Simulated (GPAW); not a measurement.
# FeHO2 (P2_1): the O K absorption edge, part 3 of 3

Aim: the near-edge shape at the O K edge of FeHO2 (P2_1), and what the core hole does to it.

GPAW 26.7.0; X-ray absorption from dipole matrix elements to empty bands, plane-wave PAW LDA+U.

So far. Step 7 (Spectrum with FCH, O atom 5): The hole costs E(hole) − E(ground) = 519.60 eV, and the lowest empty level of the hole cell on the spectrum's mesh lies at 5.12 eV, which puts the zero at 524.72 eV. Step 8 (Excitation energy, O atom 3): The iterations didn't settle within their limit, so this step gives no result.

### 10. Spectrum with FCH, O atom 3

A smaller cell brings the holes closer; here they are 3.1 Å apart.

Changed against the first core-hole run: supercell atoms from 16 to 8; the field's mesh follows (3×3×2 to 4×3×2).

Input file xas.py:

```python
import numpy as np
from ase import Atoms
from ase.parallel import parprint, paropen
from gpaw import GPAW, PW, FermiDirac, Mixer, MixerDif, setup_paths
from gpaw.test import gen
setup_paths.insert(0, '.')
gen('O', name='fch1s', xcname='LDA', corehole=(1, 0, 1), write_xml=True)
from gpaw.mpi import world
world.barrier()

atoms = Atoms('Fe2O4H2',
    cell=[[3.05396815, 0, 0],
     [0, 3.93189052, 0],
     [-1.52634632, 0, 6.15132029]],
    scaled_positions=[[0.82305606, 0.25250515, 0.14513776],
     [0.17694394, 0.75250515, 0.85486224],
     [0.42932454, 0.2520876, 0.35895852],
     [0.57067546, 0.7520876, 0.64104148],
     [0.2082264, 0.25041639, 0.91600252],
     [0.7917736, 0.75041639, 0.08399748],
     [0.48230278, 0.05935386, 0.46552157],
     [0.51769722, 0.55935386, 0.53447843]],
    magmoms=[4.0, -4.0, 0.0, 0.0, 0.0, 0.0, 0.0, 0.0],
    pbc=True)
atoms.calc = calc = GPAW(legacy_gpaw=True, mode=PW(500, force_complex_dtype=True), xc='LDA', setups={'Fe': ':d,4', 2: 'fch1s'},
    kpts={'size': (4, 3, 2), 'gamma': True}, occupations=FermiDirac(0.02),
    charge=0, mixer=MixerDif(0.05, 8, 50), maxiter=150,
    convergence={'density': 0.0001, 'eigenstates': 1e-6}, txt='scf.txt')
energy = atoms.get_potential_energy() + calc.get_reference_energy()
ef = calc.get_fermi_level()
out = dict(energy=energy, fermi=ef, forces=atoms.get_forces().tolist(), magmoms=atoms.get_magnetic_moments().tolist())
parprint(f'all-electron energy {energy:.4f} eV, Fermi level {ef:.4f} eV')
ev = np.array([[calc.get_eigenvalues(k, s) for k in range(len(calc.get_ibz_k_points()))] for s in range(calc.get_number_of_spins())])
out['homo'], out['lumo'], out['counts'] = ev[ev < ef].max(), ev[ev > ef].min(), sorted(set((ev < ef).sum((0, 2)).tolist()))
out['filled'] = (ev[:, 0] < ef).sum(1).tolist()

from ase.units import Ha
from gpaw.xas import dipole_matrix_elements
nb = int(calc.get_number_of_electrons() / 2) + 57
top, nb = nb, nb + 8 + nb // 12
nscf = calc.fixed_density(kpts={'size': (5, 4, 3), 'gamma': True}, nbands=nb,
    convergence={'bands': top, 'eigenstates': 5e-3}, maxiter=60, txt='nscf.txt')
cell = atoms.cell.array
ops = [cell.T @ U.T @ np.linalg.inv(cell.T) for U in nscf.wfs.kd.symmetry.op_scc]
filled = [21, 21]  # bands filled in the ground state, by spin
E = np.arange(-6, 34, 0.1)
fwhm = np.interp(E, [4, 25], [0.9, 3.5])
Y, X, zero, highest = 0, 0, 1e9, 1e9
for spin in range(nscf.get_number_of_spins()):
    wfs = nscf.wfs
    mine = wfs.bd.get_slice()  # this rank's bands
    A = dipole_matrix_elements(wfs.setups[2])
    eps = np.zeros((wfs.kd.nibzkpts, nb))
    d = np.zeros((3, A.shape[1], wfs.kd.nibzkpts, nb), complex)
    for kpt in wfs.kpt_u:
        if kpt.s == spin and 2 in kpt.P_ani:
            eps[kpt.k, mine] = kpt.eps_n * Ha
            d[:, :, kpt.k, mine] = (kpt.weight * wfs.nspins / 2) ** 0.5 * np.inner(A, kpt.P_ani[2])
    world.sum(eps)
    world.sum(d)
    T = np.einsum('amkn,bmkn->abkn', d, d.conj()).real
    T = sum(np.einsum('ai,ijkn,bj->abkn', R, T, R) for R in ops) / len(ops)
    empty = np.ones_like(eps, bool) & (np.arange(nb) >= filled[spin])
    zero, highest = min(zero, eps[empty].min()), min(highest, eps[:, top - 1].min())
    lines = [(eps, T, empty)] if spin == 0 else lines + [(eps, T, empty)]
for eps, T, empty in lines:
    f = np.einsum('aakn->akn', T).reshape(3, -1)
    x = eps.ravel() - zero
    w = np.interp(x, E, fwhm) / 2.35482
    g = np.exp(-0.5 * ((E[:, None] - x) / w) ** 2) / (w * (2 * np.pi) ** 0.5)
    Y = Y + (f * empty.ravel()) @ g.T
    X = X + (f * ~empty.ravel()) @ g.T
out.update(E=E.round(2).tolist(), xas=Y.tolist(), xes=X.tolist(), zero=zero, valid=highest - zero, nk=len(eps), nb=nb)
for i in range(0, len(E), 10):
    parprint(f'{E[i]:7.2f}', *(f'{v:10.3e}' for v in Y[:, i]))
import json
with paropen('out.json', 'w') as f:
    json.dump(out, f)
```

Command:

```console
OMP_NUM_THREADS=1 mpirun -n 4 gpaw python xas.py
```

It took 63 s on 4 MPI ranks of Intel Xeon Platinum 8375C at 2.90GHz (Ice Lake), shared host; peak memory 0.34 GiB; 4.2 min of CPU time.

These settings depart from the first run's and aren't meant as converged.

Against the first run the r.m.s. difference is 10 %. The highest intensity below 16 eV goes from 9.1 eV (2.80) to 9.4 eV (2.76).

| E (eV) | first run | this run |
| --- | --- | --- |
| -2.0 | 0.00 | 0.00 |
| -0.5 | 0.04 | 0.04 |
| 1.0 | 0.64 | 0.54 |
| 2.5 | 0.11 | 0.22 |
| 4.0 | 0.27 | 0.26 |
| 5.5 | 0.96 | 1.05 |
| 7.0 | 2.17 | 1.90 |
| 8.5 | 2.75 | 2.46 |
| 10.0 | 2.35 | 2.50 |
| 11.5 | 1.20 | 1.29 |
| 13.0 | 0.70 | 0.84 |
| 14.5 | 0.54 | 0.61 |
| 16.0 | 0.50 | 0.55 |
| 17.5 | 0.42 | 0.45 |
| 19.0 | 0.41 | 0.43 |
| 20.5 | 0.51 | 0.50 |
| 22.0 | 0.59 | 0.56 |
| 23.5 | 0.62 | 0.63 |
| 25.0 | 0.62 | 0.63 |
| 26.5 | 0.61 | 0.63 |
| 28.0 | 0.73 | 0.73 |
| 29.5 | 0.99 | 1.00 |
| 31.0 | 1.19 | 1.19 |

### 11. With and without the hole

Both curves are counted from their own zero, so only the shift of weight within the empty states shows.

| E (eV) | no hole | FCH |
| --- | --- | --- |
| -2.0 | 0.00 | 0.00 |
| -1.0 | 0.00 | 0.00 |
| 0.0 | 0.28 | 0.24 |
| 1.0 | 0.72 | 0.64 |
| 2.0 | 0.83 | 0.34 |
| 3.0 | 0.04 | 0.05 |
| 4.0 | 0.15 | 0.27 |
| 5.0 | 0.33 | 0.49 |
| 6.0 | 0.70 | 1.73 |
| 7.0 | 1.12 | 2.17 |
| 8.0 | 1.10 | 2.61 |
| 9.0 | 1.50 | 2.80 |
| 10.0 | 2.19 | 2.35 |
| 11.0 | 2.56 | 1.46 |
| 12.0 | 2.39 | 1.00 |
| 13.0 | 1.69 | 0.70 |
| 14.0 | 1.12 | 0.57 |
| 15.0 | 0.84 | 0.53 |
| 16.0 | 0.69 | 0.50 |
| 17.0 | 0.56 | 0.45 |
| 18.0 | 0.47 | 0.41 |
| 19.0 | 0.45 | 0.41 |
| 20.0 | 0.47 | 0.47 |
| 21.0 | 0.49 | 0.55 |
| 22.0 | 0.52 | 0.59 |
| 23.0 | 0.55 | 0.61 |
| 24.0 | 0.55 | 0.62 |
| 25.0 | 0.53 | 0.62 |
| 26.0 | 0.50 | 0.61 |
| 27.0 | 0.50 | 0.63 |
| 28.0 | 0.53 | 0.73 |
| 29.0 | 0.63 | 0.89 |
| 30.0 | 0.78 | 1.07 |
| 31.0 | 0.92 | 1.19 |
| 32.0 | 1.01 | 1.21 |

With each curve scaled to its own mean, the area from −2 to 6 eV with the hole is 2.8 against 2.7, and the centre of weight from −1 to 20 eV moves by -1.1 eV; the shape changes all the same, by 59 % r.m.s.

### 12. Site by site

| atom | surroundings | onset shift (eV) | energy of the highest intensity below 16 eV |
| --- | --- | --- | --- |
| 3 | 1 H at 1.00 Å, 1 H at 1.62 Å and 2 Fe at 2.01 Å (distorted tetrahedral, site symmetry 1) | +0.00 | 9.1 |
| 5 | 1 Fe at 1.99 Å, 1 Fe at 2.01 Å and 2 Fe at 2.08 Å (4-fold, site symmetry 1) | -1.06 | 9.5 |

On one energy scale, from the first site's zero:

| E (eV) | atom 3 | atom 5 |
| --- | --- | --- |
| -2.0 | 0.00 | 0.00 |
| -1.0 | 0.00 | 0.61 |
| 0.0 | 0.24 | 1.18 |
| 1.0 | 0.64 | 1.01 |
| 2.0 | 0.34 | 0.03 |
| 3.0 | 0.05 | 0.13 |
| 4.0 | 0.27 | 0.35 |
| 5.0 | 0.49 | 0.73 |
| 6.0 | 1.73 | 1.55 |
| 7.0 | 2.17 | 1.95 |
| 8.0 | 2.61 | 2.37 |
| 9.0 | 2.80 | 2.31 |
| 10.0 | 2.35 | 1.75 |
| 11.0 | 1.46 | 1.34 |
| 12.0 | 1.00 | 0.97 |
| 13.0 | 0.70 | 0.72 |
| 14.0 | 0.57 | 0.66 |
| 15.0 | 0.53 | 0.64 |
| 16.0 | 0.50 | 0.56 |
| 17.0 | 0.45 | 0.49 |
| 18.0 | 0.41 | 0.49 |
| 19.0 | 0.41 | 0.51 |
| 20.0 | 0.47 | 0.52 |
| 21.0 | 0.55 | 0.50 |
| 22.0 | 0.59 | 0.47 |
| 23.0 | 0.61 | 0.49 |
| 24.0 | 0.62 | 0.57 |
| 25.0 | 0.62 | 0.66 |
| 26.0 | 0.61 | 0.75 |
| 27.0 | 0.63 | 0.86 |
| 28.0 | 0.73 | 0.99 |
| 29.0 | 0.89 | 1.10 |
| 30.0 | 1.07 | 1.13 |
| 31.0 | 1.19 | 1.11 |
| 32.0 | 1.21 | 1.08 |

### 13. What came out

* absorber and edge: O K, atom 3 of the ground-state input (counted from 1)
* surroundings: 1 H at 1.00 Å, 1 H at 1.62 Å and 2 Fe at 2.01 Å (distorted tetrahedral, site symmetry 1)
* highest intensity below 16 eV: 9.1 eV above the zero, height 2.80
* photon energy of the zero (spin-polarised hole, raw): 525.8 eV (LDA puts this hole about 4 eV below PBE, itself good to a few eV)

In words: The O K edge of atom 3, with 1 H at 1.00 Å, 1 H at 1.62 Å and 2 Fe at 2.01 Å (distorted tetrahedral, site symmetry 1), has its highest intensity of the first 16 eV at 9.1 eV above the zero, near 535 eV in photon energy (LDA puts this hole about 4 eV below PBE, itself good to a few eV), 2.8 times the mean level of the first 20 eV (Gaussian full width 0.9 eV up to 4 eV, rising linearly to 3.5 eV at 25 eV). The O K spectra of the 2 sites differ in shape by up to 27 % r.m.s. after the best shift, and their zeros spread over 1.06 eV. With each curve scaled to its own mean, the area from −2 to 6 eV with the hole is 2.8 against 2.7, and the centre of weight from −1 to 20 eV moves by -1.1 eV; the shape changes all the same, by 59 % r.m.s. A cell with holes 3.1 Å apart changes the curve by 10 % r.m.s. (9 % after the best shift). At the O K edge of atom 3 polarisation matters most near 9.3 eV, where the curves differ by 2.2 on this scale. The hole lies in one spin channel, while the script sums the empty states of both and takes the lower zero; where the two channels are split, this blurs and shifts the curve. The spins start antiferromagnetically in a simple order, which needn't be the measured one; gap and edge can depend on it. The holes are only 5.0 Å apart, so the shape is probably not converged with cell size; no larger cell was run here. The mesh is coarse (0.44 Å⁻¹ between points), so small maxima may be mesh ripples. The structure is a computed Materials Project entry and may be a hypothetical form.

[Logs are printed without paths, hosts, clocks, repeated set-up lines and the standing remarks that a program may print on its own settings, such as how far it seeks lower states.]

[Hosts, paths, dates, database ids (printed as entryN), source tags and the programs' standing remarks are cut or masked in the printed files.]

[Lists of maxima count a maximum above −3 eV only where it reaches 4 % of the highest in the window and stands out from its surroundings by 2 % of it (1.5 % where it reaches 55 %); shoulders and weaker maxima are passed over, and of the rest the first, up to two pre-edge ones and the few strongest are named.]
